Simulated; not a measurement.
# Magnetic state of AlCr2 from several starts

A self-consistent run ends on one state, which hangs on the start. Several orders of AlCr2 are therefore started and their energies compared.

Method: PBE; plane-wave spin-polarised DFT, collinear, PAW, self-consistent single point; PAW set soft_1.

This is a report of a sequence of runs, with most program output left out.

## (1) Starting point

The structure is tetragonal, space group I4/mmm (No. 139). The conventional cell has a = 2.931 Å, b = 2.931 Å, c = 8.626 Å, α = 90.00°, β = 90.00°, γ = 90.00°. Al has 10 Cr at 2.61 to 2.72 Å nearest. Cr has 4 Cr at 2.36 Å and 5 Al at 2.61 to 2.72 Å nearest. Farther neighbours are not listed.

## (2) Start 1: ferro ++

The first start has every moment pointing the same way.

input.yaml

```yaml
crystal:
  lattice:
    - [-1.465389668, 1.465389668, 4.3128422586]
    - [1.465389668, -1.465389668, 4.3128422586]
    - [1.465389668, 1.465389668, -4.3128422586]
  atoms:
    - { symbol: Al, position: [0.0, 0.0, 0.0] }
    - { symbol: Cr, position: [0.31549273, 0.31549273, 0.0], spin: 2.5 }
    - { symbol: Cr, position: [0.68450727, 0.68450727, 0.0], spin: 2.5 }
magnetization:
  spin_polarized: true
kpoints:
  mp_grid: { grid: [14, 14, 14] }
hamiltonian:
  xc: pbe
  pseudopotentials: { kind: paw, paw: { folder: soft_1 } }
scf:
  occupations: { method: fermi_dirac, width: 0.05 }
  lower_state_search: "off"
checkpoint:
  write: ground.run
  compress: false
  write_wavefunctions: false
  write_every: 100000
```

Command:

```bash
dft run input.yaml --threads 4 --pin off --max-ram 8192MiB --backend cpu --events-out ev --progress --plain --runs-dir out
```

The job ended after 8 s (4 threads of Arm Neoverse V2, shared host; peak memory 0.51 GiB; 30 s of CPU time).

The site moment vanishes on all atoms.

The run ends non-magnetic by the rule used here (no moment over 0.15 μB; the largest is 0.000).

## (3) Run 2 (antiferro +−)

Now an order with opposed moments, at the same cutoff and smearing.

input.yaml: that of step 2 with these lines changed.

```diff
@@ -8,3 +8,3 @@
     - { symbol: Cr, position: [0.31549273, 0.31549273, 0.0], spin: 2.5 }
-    - { symbol: Cr, position: [0.68450727, 0.68450727, 0.0], spin: 2.5 }
+    - { symbol: Cr, position: [0.68450727, 0.68450727, 0.0], spin: -2.5 }
 magnetization:
```

Wall time 19 s (4 threads); peak memory 0.61 GiB.

The site moment vanishes on all atoms.

The run ends non-magnetic by the rule used here (no moment over 0.15 μB; the largest is 0.000).

## (4) Run 3 (antiferro q=(0,1/2,0) +−−+)

Wavevectors q are in fractions of the reciprocal vectors of the first cell as typed.

This order needs a doubled cell of 6 atoms.

input.yaml, the sections that differ from step 3:

```yaml
crystal:
  lattice:
    - [-1.465389668, 1.465389668, 4.3128422586]
    - [2.930779336, -2.930779336, 8.6256845172]
    - [1.465389668, 1.465389668, -4.3128422586]
  atoms:
    - { symbol: Al, position: [0.0, 0.0, 0.0] }
    - { symbol: Al, position: [0.0, 0.5, 0.0] }
    - { symbol: Cr, position: [0.31549273, 0.157746365, 0.0], spin: 2.5 }
    - { symbol: Cr, position: [0.31549273, 0.657746365, 0.0], spin: -2.5 }
    - { symbol: Cr, position: [0.68450727, 0.342253635, 0.0], spin: -2.5 }
    - { symbol: Cr, position: [0.68450727, 0.842253635, 0.0], spin: 2.5 }
kpoints:
  mp_grid: { grid: [14, 7, 14] }
# magnetization, hamiltonian, scf, checkpoint: as in step 3
```

Wall time 33 s (4 threads); peak memory 1.4 GiB; 2.1 min of CPU time.

The site moment vanishes on all atoms.

The run ends non-magnetic by the rule used here (no moment over 0.15 μB; the largest is 0.000).

## (5) Start 4: antiferro q=(0,1/2,0) +−+−

The density is converged from the given moments; the state reached depends on that start.

The cell is doubled to 6 atoms to hold this order.

input.yaml: that of step 4 with these lines changed.

```diff
@@ -10,4 +10,4 @@
     - { symbol: Cr, position: [0.31549273, 0.657746365, 0.0], spin: -2.5 }
-    - { symbol: Cr, position: [0.68450727, 0.342253635, 0.0], spin: -2.5 }
-    - { symbol: Cr, position: [0.68450727, 0.842253635, 0.0], spin: 2.5 }
+    - { symbol: Cr, position: [0.68450727, 0.342253635, 0.0], spin: 2.5 }
+    - { symbol: Cr, position: [0.68450727, 0.842253635, 0.0], spin: -2.5 }
 magnetization:
```

It took 30 s on 4 threads; peak memory 1.4 GiB.

The run ends non-magnetic by the rule used here (no moment over 0.15 μB; the largest is 0.000).

## (6) Outcome

```json
{"lowest state found": "non-magnetic", "starts that kept a moment": "0 of 4"}
```

None of the 4 starts keeps a moment, so these runs find no magnetism at this level; orders in larger cells may still exist. The runs' energies spread over under 0.001 meV an atom.

**Limits.** Only free energies at a smearing of 0.05 eV are compared; with states at the Fermi level the differences shift at zero width. Only 1 distinct end states were reached, which is no proof of the ground state: further patterns and wavevectors are not in the ranking. The cell is a computed entry of a database, at its computed volume; whether it is the phase that this substance takes at low temperature was not checked, so the results belong to this structure alone. The program's own search for lower states was off in the run that this rests on.

[Logs and program files are shortened in this print: banners, set-up blocks, solver, clock and traceback lines can be left out without a mark of their own.]

[Logs are printed without paths, hosts, clocks, repeated set-up lines and the standing remarks that a program may print on its own settings, such as how far it seeks lower states.]

[Hosts, paths, dates, database ids (printed as entryN), source tags and the programs' standing remarks are cut or masked in the printed files.]

[Where a cell is said to come from a database of computed structures, the database is the Materials Project.]
